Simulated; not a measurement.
# Magnetic state of Sr2CrO4 from several starts

Wanted: the moments of Sr2CrO4 and the energy of each order that was tried.

Calculated with an electronic-structure code; PBE with U = 3.5 eV on Cr d; plane-wave spin-polarised DFT, collinear, default PAW files, self-consistent single point.

### 1. Starting point

The structure is tetragonal, space group I4/mmm (No. 139). The conventional cell has a = 3.772 Å, b = 3.772 Å, c = 12.632 Å, α = 90.00°, β = 90.00°, γ = 90.00°. Sr has 9 O at 2.49 to 2.67 Å nearest. Nearest to Cr lie 6 O at 1.89 to 1.97 Å. O has 1 Cr at 1.97 Å and 5 Sr at 2.49 to 2.67 Å nearest. Nearest to O lie 2 Cr at 1.89 Å and 4 Sr at 2.64 Å. Farther neighbours and most contacts between anions are not listed.

### 2. Run 1 (ferro +)

The first start has every moment pointing the same way.

The input, input.yaml:

```yaml
crystal:
  lattice:
    - [-1.8861519754, 1.8861519754, 6.3161875397]
    - [1.8861519754, -1.8861519754, 6.3161875397]
    - [1.8861519754, 1.8861519754, -6.3161875397]
  atoms:
    - { symbol: Sr, position: [0.64628022, 0.64628022, 0.0] }
    - { symbol: Sr, position: [0.35371978, 0.35371978, 0.0] }
    - { symbol: Cr, position: [0.0, 0.0, 0.0], spin: 3.0 }
    - { symbol: O, position: [0.84368432, 0.84368432, 0.0] }
    - { symbol: O, position: [0.15631568, 0.15631568, 0.0] }
    - { symbol: O, position: [0.5, 0.0, 0.5] }
    - { symbol: O, position: [0.0, 0.5, 0.5] }
magnetization:
  spin_polarized: true
kpoints:
  mp_grid: { grid: [10, 10, 10] }
hamiltonian:
  xc: pbe
  hubbard:
    sites: [{ species: Cr, l: d, u_eff: 3.5 }]
    projectors: ortho-atomic
scf:
  occupations: { method: fermi_dirac, width: 0.1 }
checkpoint:
  write: ground.run
  compress: false
  write_wavefunctions: false
  write_every: 100000
```

On the command line:

```console
$ dft run input.yaml --threads 4 --pin off --max-ram 8192MiB --backend cpu --events-out ev --progress --plain --runs-dir out
```

Numbers of over 12 decimals in the logs are rounded to 6 here.

Log:

```text
basis.fft_grid_basis auto: the FFT boxes are laid along the combinations [[1, 0, 1], [0, 1, 1], [0, 0, 1]] of the cell's own vectors, 3.772, 3.772 and 6.856 Å long. The dense box has 27×27×48 points. Along the cell's own vectors, as sized, it would have 48×48×48, 3.16 times as many. Of the 16 symmetry operations that the crystal satisfies within crystal.symmetry.tolerance (time reversal apart; of a slab, those that k [...]
Engine: dft, aarch64-unknown-linux-gnu
Pseudopotentials: kind: paw
Pseudopotential: Sr, paw, valence charge 10, recommended cutoff 420 eV (normal), Sr.paw
Pseudopotential: Cr, paw, valence charge 14, recommended cutoff 420 eV (normal), Cr.paw
Pseudopotential: O, paw, valence charge 6, recommended cutoff 420 eV (normal), O.paw
Functional definition: PBE
  parameter kappa = 0.804
  parameter beta = 0.066725
  exchange = pbe_x(kappa = kappa, mu = beta*pi^2/3)
  correlation = pbe_c(beta = beta)
Crystal: 7 atoms, lattice volume = 89.881 Å³
Basis set: ecut = 420 eV, 1761 PW (Γ), FFT grids on a1+a3, a2+a3, a3
Bands: 38, of which v1, the nominal top of the filled ones, is band 29 counted from 1 (28 counted from 0)
Symmetry: 16 space group operations
Space group: I4/mmm (ITA 139), of the structure as read, at distance tolerance 4.5e-5 Å
Magnetic group: BNS 139.531 (UNI 1191), of the structure as read, at distance tolerance 4.5e-5 Å
k-points: 102 of 1000
Non-local potential: Sr, projectors of the file, l = 0: 3, l = 1: 2, l = 2: 2
Non-local potential: Cr, projectors of the file, l = 0: 3, l = 1: 2, l = 2: 3, l = 3: 1
Non-local potential: O, projectors of the file, l = 0: 2, l = 1: 2, l = 2: 1
PAW form: soft (Blöchl's): semilocal exchange-correlation on the pseudo side does not see the compensation charge
PAW one-centre angular grid: Sr, 110 points (default); XC on 64 Gauss nodes
PAW one-centre angular grid: Cr, 590 points (default); XC on 64 Gauss nodes
PAW one-centre angular grid: O, 110 points (default); XC on 64 Gauss nodes
Initial density: superposition of atomic densities (chi_scale 0.1, normalization cell, long waves kept (reshape's long-wave potential 0.16 eV rms))
Starting moments: Σ|m| = 3 μB on 1 of 7 sites
Initial wavefunctions: pseudopotential atomic-orbital guess
Functional: x = pbe(κ = 0.804, μ = 0.219515), c = pbe(β = 0.066725)
SCF iter   1: F=—  HF=-12742.869444 eV  |F-HF|=—  |Δ(HF+E_count)|=         —  Δρ=9.01e-2 (↑9.01e-2 ↓3.04e-2)  dr2=1.65e1  dr2_m=1.49e0  M=1.960 μB ∫|m|=2.467 μB  β_m=0.30  ethr=3.10e-3  ⟨swp⟩=9.0  Hψ=39798  notcnv=0
preconditioner: auto → Kerker (q_TF=auto, 2.536 Å⁻¹)  [metal: Δε(μ)=0.014 eV  Ē_g=14.184 eV  σ=0.100 eV  W_gap=0.04  n_scr=24 (ndim 8)  ℏωp=26.6 eV  f_vac=0.000  D(μ)=1.91/eV (n_scr^D=10)]
spin=Collinear: Kerker preconditioning applied to the charge; magnetization (m = ρ↑ − ρ↓) channel mixes plain (no charge-response kernel on spin).
SCF iter   2: F=—  HF=-12741.498775 eV  |F-HF|=—  |Δ(HF+E_count)|=    1.37e0  Δρ=4.33e-2 (↑4.33e-2 ↓2.40e-2)  dr2=6.02e0  dr2_m=3.84e-1  M=2.000 μB ∫|m|=2.660 μB  β_m=0.30  ethr=3.10e-3  ⟨swp⟩=2.6  Hψ=17565  notcnv=0  defer=207
SCF iter   3: F=—  HF=-12740.765105 eV  |F-HF|=—  |Δ(HF+E_count)|=   7.34e-1  Δρ=1.91e-2 (↑1.85e-2 ↓1.91e-2)  dr2=1.66e0  dr2_m=1.11e-1  M=2.000 μB ∫|m|=2.830 μB  β_m=0.30  ethr=3.10e-3  ⟨swp⟩=3.3  Hψ=17350  notcnv=0  defer=394
SCF iter   4: F=—  HF=-12740.478075 eV  |F-HF|=—  |Δ(HF+E_count)|=   2.87e-1  Δρ=1.71e-2 (↑1.71e-2 ↓1.50e-2)  dr2=5.49e-1  dr2_m=9.04e-2  M=2.000 μB ∫|m|=2.702 μB  β_m=0.30  ethr=2.86e-3  ⟨swp⟩=3.1  Hψ=16675  notcnv=0  defer=517
SCF iter   5: F=—  HF=-12740.543319 eV  |F-HF|=—  |Δ(HF+E_count)|=   6.52e-2  Δρ=1.56e-2 (↑1.56e-2 ↓1.46e-2)  dr2=6.98e-1  dr2_m=2.57e-2  M=2.003 μB ∫|m|=2.871 μB  β_m=1.00  ethr=9.46e-4  ⟨swp⟩=2.6  Hψ=15514  notcnv=0  defer=568
SCF iter   6: F=—  HF=-12740.511623 eV  |F-HF|=—  |Δ(HF+E_count)|=   3.17e-2  Δρ=6.92e-3 (↑6.92e-3 ↓2.87e-3)  dr2=7.01e-2  dr2_m=1.03e-2  M=2.000 μB ∫|m|=2.751 μB  β_m=0.30  ethr=9.46e-4  ⟨swp⟩=2.6  Hψ=15604  notcnv=0  defer=577
SCF iter   7: F=—  HF=-12740.518215 eV  |F-HF|=—  |Δ(HF+E_count)|=   6.59e-3  Δρ=3.89e-3 (↑2.38e-3 ↓3.89e-3)  dr2=3.76e-2  dr2_m=2.32e-3  M=2.001 μB ∫|m|=2.763 μB  β_m=1.00  ethr=1.21e-4  ⟨swp⟩=2.0  Hψ=12746  notcnv=0  defer=594
SCF iter   8: F=—  HF=-12740.524381 eV  |F-HF|=—  |Δ(HF+E_count)|=   6.17e-3  Δρ=1.80e-3 (↑1.25e-3 ↓1.80e-3)  dr2=8.42e-3  dr2_m=2.49e-4  M=2.001 μB ∫|m|=2.735 μB  β_m=0.30  ethr=6.48e-5  ⟨swp⟩=2.9  Hψ=13444  notcnv=0  defer=597
SCF iter   9: F=—  HF=-12740.529318 eV  |F-HF|=—  |Δ(HF+E_count)|=   4.94e-3  Δρ=2.35e-3 (↑2.35e-3 ↓6.56e-4)  dr2=5.92e-3  dr2_m=1.26e-3  M=2.001 μB ∫|m|=2.703 μB  β_m=0.30  ethr=1.45e-5  ⟨swp⟩=2.0  Hψ=12113  notcnv=0  defer=599
Mixer restart at iter 9: flushing history
spin-set hold released at iteration 9 (site moments contracting): the magnetisation degrees of freedom join the quasi-Newton model from the next iteration; the mixer history was flushed
[...]
SCF iter  18: F=—  HF=-12740.539225 eV  |F-HF|=—  |Δ(HF+E_count)|=   4.22e-7  Δρ=1.31e-5 (↑1.31e-5 ↓6.20e-6)  dr2=4.10e-7  dr2_m=2.48e-8  M=2.001 μB ∫|m|=2.637 μB  β_m=0.99  ethr=2.77e-9  ⟨swp⟩=2.0  Hψ=12487  notcnv=0  defer=594
SCF iter  19: F=—  HF=-12740.539225 eV  |F-HF|=—  |Δ(HF+E_count)|=   5.26e-8  Δρ=5.36e-6 (↑5.36e-6 ↓2.87e-6)  dr2=1.20e-7  dr2_m=5.38e-9  M=2.001 μB ∫|m|=2.637 μB  β_m=0.99  ethr=7.06e-10  ⟨swp⟩=2.2  Hψ=11032  notcnv=0  defer=594
iter 20 met the thresholds in force, and the SCF goes on: an eigenvalue changes by 1.03 meV, over its tolerance of 0.50 meV (output.eigenvalues, Limitations)
SCF iter  20: F=-12740.539225 eV  HF=-12740.539225 eV  |F-HF|=3.11e-8  |Δ(HF+E_count)|=   5.97e-9  Δρ=3.45e-6 (↑3.45e-6 ↓2.41e-6)  dr2=3.42e-8  dr2_m=9.85e-10  M=2.001 μB ∫|m|=2.637 μB  β_m=1.00  ethr=1.72e-10  ⟨swp⟩=2.8  Hψ=15173  notcnv=0
SCF iter  21: F=-12740.539225 eV  HF=-12740.539225 eV  |F-HF|=7.34e-9  |Δ(HF+E_count)|=   2.04e-9  Δρ=1.92e-6 (↑1.92e-6 ↓1.22e-6)  dr2=7.94e-9  dr2_m=2.42e-10  M=2.001 μB ∫|m|=2.637 μB  ethr=5.89e-11  ⟨swp⟩=1.0  Hψ=18849  notcnv=0
SCF 1 converged in 21 iterations: F = -12740.539225 eV  dr2 = 7.94e-9
  greatest PAW one-centre occupation: 1.000 electrons in one spin orbital (limit 2), on the Cr atom at site 2 (counted from 0), in its partial waves of l = 0
Symmetry: 4 space group operations
k-points: 282 of 1000
Initial density: read from a saved state, or passed on in memory by an earlier SCF of this step, an earlier step, the calling program or the single point that the run made first
Starting moments: Σ|m| = 3 μB on 1 of 7 sites; this step starts from the density that it was given
Initial wavefunctions: those read from a saved state, or passed on in memory by an earlier step or the calling program
iter 1 solved again at ethr=1.37e-11 eV; its pass at ethr=1.72e-6 eV (dr2=7.96e-9 eV) is discarded
SCF iter   1: F=—  HF=-12740.539225 eV  |F-HF|=—  |Δ(HF+E_count)|=         —  Δρ=1.95e-6 (↑1.95e-6 ↓1.24e-6)  dr2=7.97e-9  dr2_m=2.64e-10  M=2.001 μB ∫|m|=2.637 μB  ethr=1.37e-11  ⟨swp⟩=1.0  Hψ=109424  notcnv=0
preconditioner: auto → Kerker (q_TF=auto, 2.536 Å⁻¹)  [metal: Δε(μ)=0.011 eV  Ē_g=13.626 eV  σ=0.100 eV  W_gap=0.03  n_scr=24 (ndim 8)  ℏωp=26.6 eV  f_vac=0.016  D(μ)=2.81/eV (n_scr^D=24)]
spin=Collinear: Kerker preconditioning applied to the charge; magnetization (m = ρ↑ − ρ↓) channel mixes plain (no charge-response kernel on spin).
SCF iter   2: F=—  HF=-12740.539224 eV  |F-HF|=—  |Δ(HF+E_count)|=   6.12e-7  Δρ=3.41e-5 (↑3.41e-5 ↓1.39e-5)  dr2=2.83e-6  dr2_m=1.01e-7  M=2.001 μB ∫|m|=2.637 μB  ethr=1.72e-6  ⟨swp⟩=1.0  Hψ=69658  notcnv=0
SCF iter   3: F=—  HF=-12740.539225 eV  |F-HF|=—  |Δ(HF+E_count)|=   6.23e-7  Δρ=8.19e-6 (↑8.19e-6 ↓3.76e-6)  dr2=1.20e-7  dr2_m=6.18e-9  M=2.001 μB ∫|m|=2.637 μB  ethr=5.99e-9  ⟨swp⟩=1.0  Hψ=45120  notcnv=0
SCF iter   4: F=-12740.539225 eV  HF=-12740.539225 eV  |F-HF|=2.52e-9  |Δ(HF+E_count)|=   1.23e-8  Δρ=1.07e-6 (↑1.07e-6 ↓5.39e-7)  dr2=2.69e-9  dr2_m=7.81e-11  M=2.001 μB ∫|m|=2.637 μB  ethr=1.72e-10  ⟨swp⟩=1.0  Hψ=45120  notcnv=0
an SCF along what the orbitals of the run's state read of its open shells (or to have them read: on a GPU, or by another smearing), with 12 of the crystal's symmetry operations given up (282 k-points in place of 102), reached no lower state that the run goes on to. This is no proof of a minimum
SCF converged after 21 iterations
an eigenvalue changed by more than its tolerance at an iteration that met the thresholds in force, so the SCF went on 1 time: the last check found none over its tolerance
Magnetization: 2.0013 μB (30.0007 up, 27.9993 down)
Absolute magnetization: 2.6397 μB (∫|ρ↑−ρ↓|, with the PAW one-centre terms)
Spin contamination: 0.1866 ħ² per cell (⟨S²⟩ above its minimum at these occupations)
Per-site moments (μB) at R_I (Å): [(-0.000122364, 1.028644), (-0.000122364, 1.028644), (1.834848, 0.778038), (-0.023440, 0.814538), (-0.023440, 0.814538), (-0.109370, 0.778038), (-0.109370, 0.778038)]
Free energy (F): -12740.539225 eV
Harris-Foulkes:  -12740.539225 eV  (|F-HF|=7.34e-9)
Internal energy: -12740.447620 eV  (E = F + TS)
E sigma→0 (E₀):  -12740.493422 eV
Entropy (-TS):   -0.091605 eV (-13.086 meV/atom)
Fermi energy:    10.054233 eV
--- Per-component energies (eV) ---
  E_band       = -331.609908
  E_kinetic    = 1538.947024
  E_local      = -4684.903687  (includes V_loc(G=0)·N_el)
  E_nonlocal   = 673.112187
  E_hartree    = 1742.997393
  E_xc         = -786.340703
  E_vxc        = -885.409795  (∫ρ·V_xc dr)
  E_hubbard    = 2.945415  (on-site DFT+U / exact-exchange correction)
  E_vhub       = -1.760406  (the Hubbard potential's part of the band-sum identity)
  E_paw        = -7213.650697  (= ΣΔE_a)
  E_vpaw       = -457.602804  (= ΣTr[D̂ρ^β])
  E_aug_tail   = 0.010317  (compensation charges beyond the density's cutoff)
  E_ewald      = -4013.564870
  E_smearing   = -0.091605  (= −TS)
  E_closure    = 0.000000  (closes the sum)
  Σ components = -12740.539225   (vs F -12740.539225, Δ=0.00e0)
Occupation matrices written to <dir>
```

Run time: 3.3 min. Hardware: 4 threads of Arm Neoverse V1, shared host; peak memory 4.5 GiB; 12 min of CPU time.

Site moment by atom:

```tsv
atom	site moment (μB)
Sr1	0.00
Sr2	0.00
Cr3	1.83
O4	-0.02
O5	-0.02
O6	-0.11
O7	-0.11
```

The run ends ferromagnetic, with moments up to 1.83 μB.

### 3. Run 2 (antiferro q=(0,0,1/2) +−)

Wavevectors q are in fractions of the reciprocal vectors of the first cell as typed.

Now an order with opposed moments, at the same cutoff and smearing.

To compare like with like, the orbital state of the lowest run so far is carried over.

This order needs a doubled cell of 14 atoms.

The input, input.yaml:

```yaml
crystal:
  lattice:
    - [-1.8861519754, 1.8861519754, 6.3161875397]
    - [1.8861519754, -1.8861519754, 6.3161875397]
    - [3.7723039508, 3.7723039508, -12.6323750794]
  atoms:
    - { symbol: Sr, position: [0.64628022, 0.64628022, 0.0] }
    - { symbol: Sr, position: [0.64628022, 0.64628022, 0.5] }
    - { symbol: Sr, position: [0.35371978, 0.35371978, 0.0] }
    - { symbol: Sr, position: [0.35371978, 0.35371978, 0.5] }
    - { symbol: Cr, position: [0.0, 0.0, 0.0], spin: 3.0 }
    - { symbol: Cr, position: [0.0, 0.0, 0.5], spin: -3.0 }
    - { symbol: O, position: [0.84368432, 0.84368432, 0.0] }
    - { symbol: O, position: [0.84368432, 0.84368432, 0.5] }
    - { symbol: O, position: [0.15631568, 0.15631568, 0.0] }
    - { symbol: O, position: [0.15631568, 0.15631568, 0.5] }
    - { symbol: O, position: [0.5, 0.0, 0.25] }
    - { symbol: O, position: [0.5, 0.0, 0.75] }
    - { symbol: O, position: [0.0, 0.5, 0.25] }
    - { symbol: O, position: [0.0, 0.5, 0.75] }
magnetization:
  spin_polarized: true
kpoints:
  mp_grid: { grid: [10, 10, 5] }
hamiltonian:
  xc: pbe
  hubbard:
    occupation_matrices:
      a2_more:
        matrix:
          - [0.4073, 0.0, 0.0, 0.0, 0.0]
          - [0.0, 0.8854, 0.0, 0.0, 0.0]
          - [0.0, 0.0, 0.8854, 0.0, 0.0]
          - [0.0, 0.0, 0.0, 0.3701, 0.0]
          - [0.0, 0.0, 0.0, 0.0, 0.7463]
      a2_less:
        matrix:
          - [0.316, 0.0, 0.0, 0.0, 0.0]
          - [0.0, 0.1525, 0.0, 0.0, 0.0]
          - [0.0, 0.0, 0.1525, 0.0, 0.0]
          - [0.0, 0.0, 0.0, 0.3011, 0.0]
          - [0.0, 0.0, 0.0, 0.0, 0.1555]
    sites:
      - { site: 4, l: d, u_eff: 3.5, starting_ns: [{ spin: up, occupation_matrix: a2_more }, { spin: down, occupation_matrix: a2_less }] }
      - { site: 5, l: d, u_eff: 3.5, starting_ns: [{ spin: up, occupation_matrix: a2_less }, { spin: down, occupation_matrix: a2_more }] }
    projectors: ortho-atomic
scf:
  occupations: { method: fermi_dirac, width: 0.1 }
  lower_state_search: "off"
checkpoint:
  write: ground.run
  compress: false
  write_wavefunctions: false
  write_every: 100000
output:
  write_density: true
  write_potential: true
  elf: true
  volumetric_format: npy
```

Log:

```text
[...]
Crystal: 14 atoms, lattice volume = 179.762 Å³
Basis set: ecut = 420 eV, 3521 PW (Γ), FFT grids on a1−a2, a2, a1+a2+a3
Bands: 75, of which v1, the nominal top of the filled ones, is band 58 counted from 1 (57 counted from 0)
Symmetry: 8 space group operations
[...]
k-points: 93 of 500
[...]
Starting moments: Σ|m| = 6 μB on 2 of 14 sites
Starting magnetic order: antiferromagnet; a translation exchanges its spin sublattices: spin-degenerate at every k-point
[...]
SCF iter   1: F=—  HF=-25487.116043 eV  |F-HF|=—  |Δ(HF+E_count)|=         —  Δρ=7.11e-2 (↑7.11e-2 ↓7.11e-2)  dr2=3.50e1  dr2_m=3.43e0  M=0.000 μB ∫|m|=4.279 μB  β_m=0.30  ethr=3.10e-3  ⟨swp⟩=9.9  Hψ=36716  notcnv=0  defer=140
[...]
SCF iter   2: F=—  HF=-25483.306874 eV  |F-HF|=—  |Δ(HF+E_count)|=    3.81e0  Δρ=3.63e-2 (↑3.63e-2 ↓3.63e-2)  dr2=1.25e1  dr2_m=8.52e-1  M=0.000 μB ∫|m|=4.680 μB  β_m=0.30  ethr=3.10e-3  ⟨swp⟩=3.8  Hψ=15472  notcnv=0  defer=613
[...]
spin=Collinear: Resta preconditioning applied to the charge; magnetization (m = ρ↑ − ρ↓) channel mixes plain (no charge-response kernel on spin).
SCF iter   3: F=—  HF=-25481.336814 eV  |F-HF|=—  |Δ(HF+E_count)|=    1.97e0  Δρ=1.77e-2 (↑1.77e-2 ↓1.77e-2)  dr2=2.44e0  dr2_m=2.12e-1  M=0.000 μB ∫|m|=4.910 μB  β_m=0.30  ethr=3.10e-3  ⟨swp⟩=3.2  Hψ=11566  notcnv=0  defer=919
[...]
SCF iter  26: F=—  HF=-25480.939871 eV  |F-HF|=—  |Δ(HF+E_count)|=   5.95e-3  Δρ=2.87e-3 (↑2.87e-3 ↓2.87e-3)  dr2=5.44e-2  dr2_m=1.26e-3  M=0.000 μB ∫|m|=4.647 μB  β_m=0.30  ethr=3.99e-8  ⟨swp⟩=3.0  Hψ=13929  notcnv=0  defer=1009
[...]
spin-set hold released at iteration 26 (site moments' squared step at or under half its running peak, from the soft ceiling on): the magnetisation degrees of freedom join the quasi-Newton model from the next iteration; the mixer history was flushed
SCF iter  27: F=—  HF=-25480.932927 eV  |F-HF|=—  |Δ(HF+E_count)|=   6.94e-3  Δρ=1.35e-3 (↑1.35e-3 ↓1.35e-3)  dr2=6.38e-3  dr2_m=1.27e-4  M=0.000 μB ∫|m|=4.672 μB  β_m=0.30  ethr=3.99e-8  ⟨swp⟩=4.2  Hψ=19570  notcnv=0  defer=1009
[...]
SCF iter  36: F=-25480.931731 eV  HF=-25480.931731 eV  |F-HF|=3.35e-9  |Δ(HF+E_count)|=   7.38e-9  Δρ=1.05e-6 (↑1.05e-6 ↓1.05e-6)  dr2=6.13e-9  dr2_m=4.81e-10  M=0.000 μB ∫|m|=4.685 μB  ethr=8.62e-11  ⟨swp⟩=13.8  Hψ=31337  notcnv=0
SCF 1 converged in 36 iterations: F = -25480.931731 eV  dr2 = 6.13e-9
[...]
SCF converged after 36 iterations
Magnetization: 0.0000 μB (58.0000 up, 58.0000 down)
Absolute magnetization: 4.6884 μB (∫|ρ↑−ρ↓|, with the PAW one-centre terms)
[...]
Per-site moments (μB) at R_I (Å): [(-0.000435614, 1.028644), (0.000435614, 1.028644), (-0.000435614, 1.028644), (0.000435614, 1.028644), (1.758667, 0.778038), (-1.758667, 0.778038), (-0.022177, 0.814538), (0.022177, 0.814538), (-0.022177, 0.814538), (0.022177, 0.814538), (-1.0025148582316119e-17, 0.778038), (8.423665855939079e-19, 0.778038), (-4.4150764713434546e-17, 0.778038), (2.6624309714751116e-17, 0.778038)]
Free energy (F): -25480.931731 eV
[...]
Internal energy: -25480.764252 eV  (E = F + TS)
E sigma→0 (E₀):  -25480.847991 eV
Entropy (-TS):   -0.167479 eV (-11.963 meV/atom)
Fermi energy:    9.960183 eV
[...]
--- Specified on-site occupations, and those of the state reported ---
  electrons in the specified blocks: 8.7442 specified, 8.7175 found
  site 5 (l=d) ↓: largest change of an orbital's occupation 0.2216; electrons 3.2945 specified, 3.2127 found; spectral distance 0.2418
  site 4 (l=d) ↑: largest change of an orbital's occupation 0.2216; electrons 3.2945 specified, 3.2127 found; spectral distance 0.2418
[...]
--- Band table (eV; the first three rows and the last of 186) ---
  k-point 0 ↑: bands = [... 54 lower, 9.3680, 9.3962, 9.5729, 9.8229, 9.8288, 11.8643, 12.7223, 13.0618, ... 13 higher]
  k-point 1 ↑: bands = [... 54 lower, 9.4053, 9.4279, 9.7161, 9.7512, 9.8018, 12.3945, 12.6867, 13.2109, ... 13 higher]
  k-point 2 ↑: bands = [... 54 lower, 9.2838, 9.4032, 9.6155, 9.6403, 10.1825, 12.6249, 13.3144, 13.4268, ... 13 higher]
  k-point 92 ↓: bands = [... 54 lower, 9.0724, 9.4445, 9.4900, 9.8848, 10.1618, 12.6208, 13.4071, 13.4868, ... 13 higher]
Occupation matrices written to <dir>
```

Elapsed: 93 s, on 4 threads; peak memory 2 GiB.

(Part 1 of 2 ends here.)

[Logs and program files are shortened in this print: banners, set-up blocks, solver, clock and traceback lines can be left out without a mark of their own.]

[Logs are printed without paths, hosts, clocks, repeated set-up lines and the standing remarks that a program may print on its own settings, such as how far it seeks lower states.]

[Hosts, paths, dates, database ids (printed as entryN), source tags and the programs' standing remarks are cut or masked in the printed files.]

[Where a cell is said to come from a database of computed structures, the database is the Materials Project.]
